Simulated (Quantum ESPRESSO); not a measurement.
# Magnetic state of CrPdO2 from several starts, part 3 of 3

A self-consistent run ends on one state, which hangs on the start. Several orders of CrPdO2 are started in Quantum ESPRESSO and their energies compared.

Quantum ESPRESSO 7.5; PBE; plane waves with GBRV 1.5 PBE potentials, no spin-orbit coupling.

So far, absolute magnetization (μB): step 2 (start 1: ferro +) 2.94.

## Step 5: Start 4: antiferro q=(1/2,1/2,1/2) +−

The cell is doubled to 8 atoms to hold this order.

The input, pw.in:

```
&CONTROL
  calculation = 'scf'
  prefix = 'pwscf'
  outdir = './tmp'
  pseudo_dir = './pseudo'
  disk_io = 'nowf'
/
&SYSTEM
  ibrav = 0
  celldm(1) = 8
  nat = 8
  ntyp = 4
  ecutwfc = 40
  ecutrho = 280
  nbnd = 55
  occupations = 'smearing'
  smearing = 'fd'
  degauss = 0.00734986
  nspin = 2
  starting_magnetization(1) = 0.2143
  starting_magnetization(2) = -0.2143
  starting_magnetization(3) = 0
  starting_magnetization(4) = 0
/
&ELECTRONS
  conv_thr = 1.6d-08
  electron_maxstep = 150
  mixing_beta = 0.3
/
ATOMIC_SPECIES
Cr1    51.9961 cr_pbe_v1.5.uspp.F.UPF
Cr2    51.9961 cr_pbe_v1.5.uspp.F.UPF
Pd    106.4200 pd_pbe_v1.4.uspp.F.UPF
O      15.9990 o_pbe_v1.2.uspp.F.UPF
CELL_PARAMETERS alat
   0.6954458070804    0.4015158239003    2.8437532435629
   0.0000000000000    0.4015158239003    2.8437532435629
   0.3477229035402   -0.2007579119738    2.8437532435629
ATOMIC_POSITIONS crystal
Cr1     0.7500000000    0.5000000000    0.5000000000
Cr2     0.2500000000    0.5000000000    0.5000000000
Pd      0.0000000000    0.0000000000    0.0000000000
Pd      0.5000000000    0.0000000000    0.0000000000
O       0.5556629550    0.8886740900    0.8886740900
O       0.0556629550    0.8886740900    0.8886740900
O       0.9443370450    0.1113259100    0.1113259100
O       0.4443370450    0.1113259100    0.1113259100
K_POINTS automatic
4 8 8 0 0 0
```

Started as:

```bash
OMP_NUM_THREADS=1 mpirun -n 4 pw.x -nk 4 -in pw.in > pw.out
```

What it wrote:

```text
     [... lines left out ...]
Program PWSCF v.7.5 starts
     [... lines left out ...]
     number of atoms/cell      =            8
     [... lines left out ...]
     number of electrons       =        84.00
     number of Kohn-Sham states=           55
     kinetic-energy cutoff     =      40.0000  Ry
     charge density cutoff     =     280.0000  Ry
     scf convergence threshold =      1.6E-08
     [... lines left out ...]
     12 Sym. Ops., with inversion, found ( 6 have fractional translation)
     [... lines left out ...]
     number of k points=    35  Fermi-Dirac smearing, width (Ry)=  0.0073
     [... lines left out ...]
     iteration # 26     ecut=    40.00 Ry     beta= 0.30
     [... lines left out ...]
     Magnetic moment per site  (integrated on atomic sphere of radius R)
     atom   1 (R=0.192)  charge= 10.9014  magn=  2.2921
     atom   2 (R=0.192)  charge= 10.9014  magn= -2.2921
     atom   3 (R=0.196)  charge= 12.0101  magn=  0.0000
     atom   4 (R=0.196)  charge= 12.0101  magn=  0.0000
     atom   5 (R=0.192)  charge=  5.4775  magn=  0.0132
     atom   6 (R=0.192)  charge=  5.4775  magn= -0.0132
     atom   7 (R=0.192)  charge=  5.4775  magn=  0.0132
     atom   8 (R=0.192)  charge=  5.4775  magn= -0.0132
     [... lines left out ...]
     the Fermi energy is    13.3357 ev
!    total energy              =    -877.80274415 Ry
     estimated scf accuracy    <       0.00000001 Ry
     smearing contrib. (-TS)   =      -0.00688617 Ry
     [... lines left out ...]
     total magnetization       =     0.00 Bohr mag/cell
     absolute magnetization    =     5.79 Bohr mag/cell
     convergence has been achieved in  26 iterations
```

Run time: 31 min. Hardware: 4 MPI ranks of Arm Neoverse V1, shared host; peak memory 2.9 GiB.

This step gave:

| Item | Value |
| --- | --- |
| smearing term TS | 0.09369 eV |
| magnetization | 0 μB |
| absolute magnetization | 5.789 μB |
| final state | antiferromagnetic |
| largest moment | 2.292 μB |

## Step 6: Run 5 (no spin polarisation)

The input, pw.in:

```
&CONTROL
  calculation = 'scf'
  prefix = 'pwscf'
  outdir = './tmp'
  pseudo_dir = './pseudo'
  disk_io = 'nowf'
/
&SYSTEM
  ibrav = 0
  celldm(1) = 8
  nat = 4
  ntyp = 3
  ecutwfc = 40
  ecutrho = 280
  nbnd = 30
  occupations = 'smearing'
  smearing = 'fd'
  degauss = 0.00734986
/
&ELECTRONS
  conv_thr = 8d-09
  electron_maxstep = 150
  mixing_beta = 0.3
/
ATOMIC_SPECIES
Cr     51.9961 cr_pbe_v1.5.uspp.F.UPF
Pd    106.4200 pd_pbe_v1.4.uspp.F.UPF
O      15.9990 o_pbe_v1.2.uspp.F.UPF
CELL_PARAMETERS alat
   0.3477229035402    0.2007579119502    1.4218766217815
  -0.3477229035402    0.2007579119502    1.4218766217815
   0.0000000000000   -0.4015158239240    1.4218766217815
ATOMIC_POSITIONS crystal
Cr      0.5000000000    0.5000000000    0.5000000000
Pd      0.0000000000    0.0000000000    0.0000000000
O       0.8886740900    0.8886740900    0.8886740900
O       0.1113259100    0.1113259100    0.1113259100
K_POINTS automatic
8 8 8 0 0 0
```

What it wrote:

```text
     [... lines left out ...]
Program PWSCF v.7.5 starts
     [... lines left out ...]
     number of atoms/cell      =            4
     [... lines left out ...]
     number of electrons       =        42.00
     number of Kohn-Sham states=           30
     kinetic-energy cutoff     =      40.0000  Ry
     charge density cutoff     =     280.0000  Ry
     scf convergence threshold =      8.0E-09
     [... lines left out ...]
     12 Sym. Ops., with inversion, found
     [... lines left out ...]
     number of k points=    65  Fermi-Dirac smearing, width (Ry)=  0.0073
     [... lines left out ...]
     iteration # 36     ecut=    40.00 Ry     beta= 0.30
     [... lines left out ...]
     the Fermi energy is    13.5961 ev
!    total energy              =    -438.82766071 Ry
     estimated scf accuracy    <          4.3E-10 Ry
     smearing contrib. (-TS)   =      -0.01321669 Ry
     [... lines left out ...]
     convergence has been achieved in  36 iterations
```

It took 1.9 min on 4 MPI ranks; peak memory 0.37 GiB.

Numbers from this step:

```yaml
smearing_term_ts: 0.1798 eV
final_state: non-magnetic (no spin polarisation)
```

## Step 7: Energies of the orders

An order is kept where moments of 0.15 μB or more survive with the typed signs; meshes match where a doubled cell samples the same k points as the first cell.

Orders:

```csv
start,final state,typed order kept,energy over the lowest (meV a seeded atom),largest site moment (μB),net moment (μB a cell of the first run),mesh matched,CPU time (s)
ferro +,ferromagnetic,yes,44.46,2.305,2.845,yes,688.6
"antiferro q=(0,1/2,1/2) +-",antiferromagnetic,yes,5.277,2.241,0,yes,9333
"antiferro q=(0,0,1/2) +-",antiferromagnetic,yes,0,2.236,0,yes,3453
"antiferro q=(1/2,1/2,1/2) +-",antiferromagnetic,yes,34.96,2.292,0,yes,7491
no spin polarisation,non-magnetic,-,1038,0,0,yes,447.7
```

## Step 8: Results

| Item | Value |
| --- | --- |
| lowest state found | antiferromagnetic (from antiferro q=(0,0,1/2) +-) |
| largest site moment | 2.24 μB |
| next state with moments | antiferromagnetic, 5.28 meV a seeded atom higher |
| state without moments | 1038 meV a seeded atom higher |

In words: Forming the moments gains more than four times the spread of the orders, as local moments do. Only these 5 starts were compared; other wavevectors, canted and longer-period orders were not. A computed site moment is spin alone and hangs on the region that is counted: the program's spheres do not touch and miss the tail of the moment. Measured moments hold any orbital part as well, and belong to the order of the sample, which need not be the order of this run. Energies are free energies at an electronic temperature of 1160 K, which lowers moments and differences where the moments are itinerant. No Hubbard term acts here. In such compounds local and semilocal functionals without one often delocalise the d electrons, and can shrink or lose moments and miss the size, sign and order of the couplings. The smearing term is large for its width, so states at the Fermi level are partly filled: at this level the cell is a metal or has a gap of a few widths at most.

Computed beside measured:

| quantity | measured | in the sphere |
| --- | --- | --- |
| moment (Cr) (μB) | 2.2 | 2.24 (+1.6 %) |

Measured values from arxiv:1403.2804 (2014).

Verdict: The moment is off by +1.6 %. No cell relaxation is part of this session.

[Logs and program files are shortened in this print: banners, set-up blocks, solver, clock and traceback lines can be left out without a mark of their own.]

[Logs are printed without paths, hosts, clocks, repeated set-up lines and the standing remarks that a program may print on its own settings, such as how far it seeks lower states.]

[Hosts, paths, dates, database ids (printed as entryN), source tags and the programs' standing remarks are cut or masked in the printed files.]

[Where a cell is said to come from a database of computed structures, the database is the Materials Project.]
